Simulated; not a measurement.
# Starting-point dependence of the GW gap of Ag2S (P2_1/c)

How much of the starting functional survives in the G0W0 gap of Ag2S (P2_1/c)?

Method: G0W0 on several functionals, plane waves, PAW.

Report form: the programs' logs are mostly left out.

In doubt: one-shot GW on d or f shells is unsure, so the values of those runs are not to be relied on; masses and optical values from hybrid runs of this build are listed as unsure (steps 3, 4), which bears on the screening that GW takes from such a start.

## (1) Set-up

It takes space group P2_1/c (No. 14, monoclinic). Conventional cell: a = 4.231 Å, b = 6.930 Å, c = 8.290 Å, α = 90.00°, β = 110.70°, γ = 90.00°. Nearest to Ag lie 3 S at 2.48 to 3.03 Å. Ag has 4 S at 2.55 to 2.99 Å nearest. Nearest to S lie 7 Ag at 2.48 to 3.03 Å. Farther neighbours and most contacts between anions are not listed.

Structure file:

```cif
data_structure
_symmetry_space_group_name_H-M 'P 1'
_symmetry_Int_Tables_number 1
_cell_length_a 4.2310
_cell_length_b 6.9300
_cell_length_c 8.2904
_cell_angle_alpha 90.000
_cell_angle_beta 110.698
_cell_angle_gamma 90.000
_cell_volume 227.39
loop_
_atom_site_label
_atom_site_type_symbol
_atom_site_fract_x
_atom_site_fract_y
_atom_site_fract_z
_atom_site_occupancy
Ag1 Ag 0.45620 0.98310 0.69250 1
Ag2 Ag 0.54380 0.48310 0.80750 1
Ag3 Ag 0.54380 0.01690 0.30750 1
Ag4 Ag 0.45620 0.51690 0.19250 1
Ag5 Ag 0.85350 0.67870 0.56380 1
Ag6 Ag 0.14650 0.17870 0.93620 1
Ag7 Ag 0.14650 0.32130 0.43620 1
Ag8 Ag 0.85350 0.82130 0.06380 1
S9 S 0.23880 0.76200 0.86940 1
S10 S 0.76120 0.26200 0.63060 1
S11 S 0.76120 0.23800 0.13060 1
S12 S 0.23880 0.73800 0.36940 1
```

The cell and positions come from the Crystallography Open Database and are kept as given unless a step says otherwise. The default PAW set here is soft_2. Its files were made with PBE.

## (2) G0W0 on LDA

Now the one-shot GW correction: screening in the RPA, then the self-energy of the levels asked for.

This step: G0W0 on LDA, plane waves, PAW.

Contents of input.yaml:

```yaml
crystal:
  lattice:
    - [4.231, 0.0, 0.0]
    - [0.0, 6.93, 0.0]
    - [-2.9302236439, 0.0, 7.7552644279]
  atoms:
    - { symbol: Ag, position: [0.4562, 0.9831, 0.6925] }
    - { symbol: Ag, position: [0.5438, 0.4831, 0.8075] }
    - { symbol: Ag, position: [0.5438, 0.0169, 0.3075] }
    - { symbol: Ag, position: [0.4562, 0.5169, 0.1925] }
    - { symbol: Ag, position: [0.8535, 0.6787, 0.5638] }
    - { symbol: Ag, position: [0.1465, 0.1787, 0.9362] }
    - { symbol: Ag, position: [0.1465, 0.3213, 0.4362] }
    - { symbol: Ag, position: [0.8535, 0.8213, 0.0638] }
    - { symbol: S, position: [0.2388, 0.762, 0.8694] }
    - { symbol: S, position: [0.7612, 0.262, 0.6306] }
    - { symbol: S, position: [0.7612, 0.238, 0.1306] }
    - { symbol: S, position: [0.2388, 0.738, 0.3694] }
kpoints:
  mp_grid: { grid: [4, 2, 2] }
hamiltonian:
  xc: lda
scf:
  occupations: { method: fixed }
gw:
  n_empty_bands: 1045
  ecut_chi: 160.0
  qp_bands: [v4, c4]
  qp_kpoints: band_edges
  screening: { model: contour_deformation }
```

Command:

```bash
$ dft run input.yaml --threads 3 --pin off --max-ram 92160MiB --backend cuda --events-out ev --progress --plain --runs-dir out --devices 1 --max-vram 13GiB
```

It took 2.6 min on 1 × NVIDIA H100 80GB HBM3 (shared by 6 runs) with 3 threads of AMD EPYC 7R13 (Zen 3), shared host; peak memory 4.4 GiB; 5 min of CPU time.

Numbers from this step:

```yaml
bands_summed: 1133
rpa_eps_infinity_on_this_mesh_eigenvalues: 15.78, 16.85, 23.84
plane_waves_in_the_screening_matrix: 1043
q_points_in_the_mesh: 16
g0w0_gap_on_the_mesh: 0.9785 eV
k_of_the_valence_top: 0, 0, 0
k_of_the_conduction_bottom: 0, 0, 0
starting_gap_on_the_mesh: 0.5986 eV
z_at_the_valence_top: 0.7284
z_at_the_conduction_bottom: 0.7416
least_direct_g0w0_gap_on_the_computed_points: 0.9785 eV
```

The gap on the mesh goes from 0.60 eV to 0.98 eV, a correction of +0.38 eV. Between the two edge states, bare exchange in place of the xc potential would open the gap by 4.71 eV, and correlation takes back 4.33 eV.

## (3) G0W0 on HSE06

The same correction from a different start measures what one shot leaves open.

This step: G0W0 on HSE06, plane waves, PAW.

input.yaml: that of step 2 with these lines changed.

```diff
@@ -21,3 +21,3 @@
 hamiltonian:
-  xc: lda
+  xc: hse06
 scf:
```

Wall time 5.1 min (1 × NVIDIA H100 80GB HBM3 (shared by 6 runs) with 3 threads); peak memory 4.7 GiB.

Numbers from this step:

```yaml
bands_summed: 1133
rpa_eps_infinity_on_this_mesh_eigenvalues: 8.007, 8.930, 9.860
plane_waves_in_the_screening_matrix: 1043
q_points_in_the_mesh: 16
g0w0_gap_on_the_mesh: 1.399 eV
k_of_the_valence_top: 0, 0, 0
k_of_the_conduction_bottom: 0, 0, 0
starting_gap_on_the_mesh: 1.296 eV
z_at_the_valence_top: 0.7702
z_at_the_conduction_bottom: 0.7889
least_direct_g0w0_gap_on_the_computed_points: 1.399 eV
```

Against the run with 4×2×2 mesh, 1045 empty bands, screening to 160 eV on LDA, the gap moves by +0.42 eV, while the start moved by +0.70 eV.

## (4) G0W0 on PBE0

This step: G0W0 on PBE0, plane waves, PAW.

input.yaml: that of step 3 with these lines changed.

```diff
@@ -21,3 +21,3 @@
 hamiltonian:
-  xc: hse06
+  xc: pbe0
 scf:
```

It took 6.4 min on 1 × NVIDIA H100 80GB HBM3 (shared by 6 runs) with 3 threads; peak memory 4.7 GiB.

This step gave:

* bands summed: 1133
* RPA ε∞ on this mesh (eigenvalues): 6.867, 7.541, 7.995
* plane waves in the screening matrix: 1043
* G0W0 gap on the mesh: 1.558 eV
* k of the valence top: 0, 0, 0
* k of the conduction bottom: 0, 0, 0
* starting gap on the mesh: 1.950 eV
* least direct G0W0 gap on the computed points: 1.558 eV

Against the run with 4×2×2 mesh, 1045 empty bands, screening to 160 eV on HSE06, the gap moves by +0.16 eV, while the start moved by +0.65 eV.

## (5) The starts together

All on the 4×2×2 mesh with 1045 empty bands and screening to 160 eV. Times are wall times on 1 × NVIDIA H100 80GB HBM3 (shared by 6 runs) with 3 threads of AMD EPYC 7R13 (Zen 3), shared host, good to a factor of about two.

| start | starting gap (eV) | shift (eV) | G0W0 gap (eV) | RPA ε∞ (harmonic mean) | Z (valence, conduction) | time |
| --- | --- | --- | --- | --- | --- | --- |
| LDA | 0.60 | +0.38 | 0.98 | 18.22 | 0.73, 0.74 | 2.6 min |
| HSE06 | 1.30 | +0.10 | 1.40 | 8.87 | 0.77, 0.79 | 5.1 min |
| PBE0 | 1.95 | −0.39 | 1.56 | 7.44 | 0.79, 0.81 | 6.4 min |

How the two edges are built up, in eV (the quasiparticle level is the starting level plus Σx plus Σc less Vxc):

| run | edge | start | Σx | Σc | Vxc | Z | QP |
| --- | --- | --- | --- | --- | --- | --- | --- |
| LDA | valence top | 11.70 | -25.46 | 2.65 | -22.56 | 0.73 | 11.46 |
| LDA | conduction bottom | 12.30 | -20.40 | -1.68 | -22.22 | 0.74 | 12.44 |
| HSE06 | valence top | 11.35 | -25.09 | 2.49 | -22.65 | 0.77 | 11.39 |
| HSE06 | conduction bottom | 12.64 | -17.54 | -2.43 | -20.11 | 0.79 | 12.79 |
| PBE0 | valence top | 10.99 | -25.09 | 2.39 | -22.99 | 0.79 | 11.28 |
| PBE0 | conduction bottom | 12.94 | -17.26 | -2.47 | -19.63 | 0.81 | 12.84 |

For a hybrid start, Vxc holds its share of exact exchange.

## (6) Summary of results

```json
{
 "G0W0@LDA": "0.98 eV (start 0.60 eV)",
 "G0W0@HSE06": "1.40 eV (start 1.30 eV)",
 "G0W0@PBE0": "1.56 eV (start 1.95 eV)",
 "known limits": "not at the basis limit; d shell near the gap, gap tends to lie low; no spin-orbit coupling; coarse k mesh"
}
```

What this shows: The starting gaps span 1.35 eV and the G0W0 gaps 0.58 eV. Between LDA and PBE0, 0.58 eV of the 1.35 eV survives, 43 %. PBE0 screens less than LDA (ε∞ 7.44 against 18.22). Of the 0.58 eV by which its G0W0 gap is higher, the correlation part gives −0.52 eV, and exchange with the one-particle terms, which follow the orbitals, +1.10 eV. On PBE0 the correction is negative: that start lies above its own G0W0 value. The smallest correction, +0.10 eV, is on HSE06, the start nearest to reproducing itself. Bands and cutoff are finite, so the gap is not at the basis limit. The miss can reach some tenths of an eV and take either sign; the mesh is an error of its own. The 4×2×2 mesh is coarse for this cell (its supercell is 14 Å along the shortest edge). The RPA ε∞ on it, from the LDA start, is 15.78, 16.85 and 23.84; such meshes misread the long-range screening, most where the gap is narrow. The program warns that the mesh is coarse for exact exchange, which bears on the hybrid start's gap. A d shell, filled or nearly so, lies near the gap. One-shot GW converges very slowly in bands there, not always from below, and on a semilocal start the gap tends to come out low; starts rich in exact exchange can overshoot instead. The many-body steps are scalar-relativistic: spin-orbit coupling is not in them.

[Paths, hosts, dates, memory and timing lines, banners, echoed tables and standing remarks are left out of the program output.]

[Logs are printed without paths, hosts, clocks, repeated set-up lines and the standing remarks that a program may print on its own settings, such as how far it seeks lower states.]

[Runs of the session that timed out or met a known fault of the program may be left out.]

[Cells called generated may have been cut or substituted from an entry of the Crystallography Open Database or the Materials Project.]

[Hosts, paths, dates, database ids (printed as entryN), source tags and the programs' standing remarks are cut or masked in the printed files.]
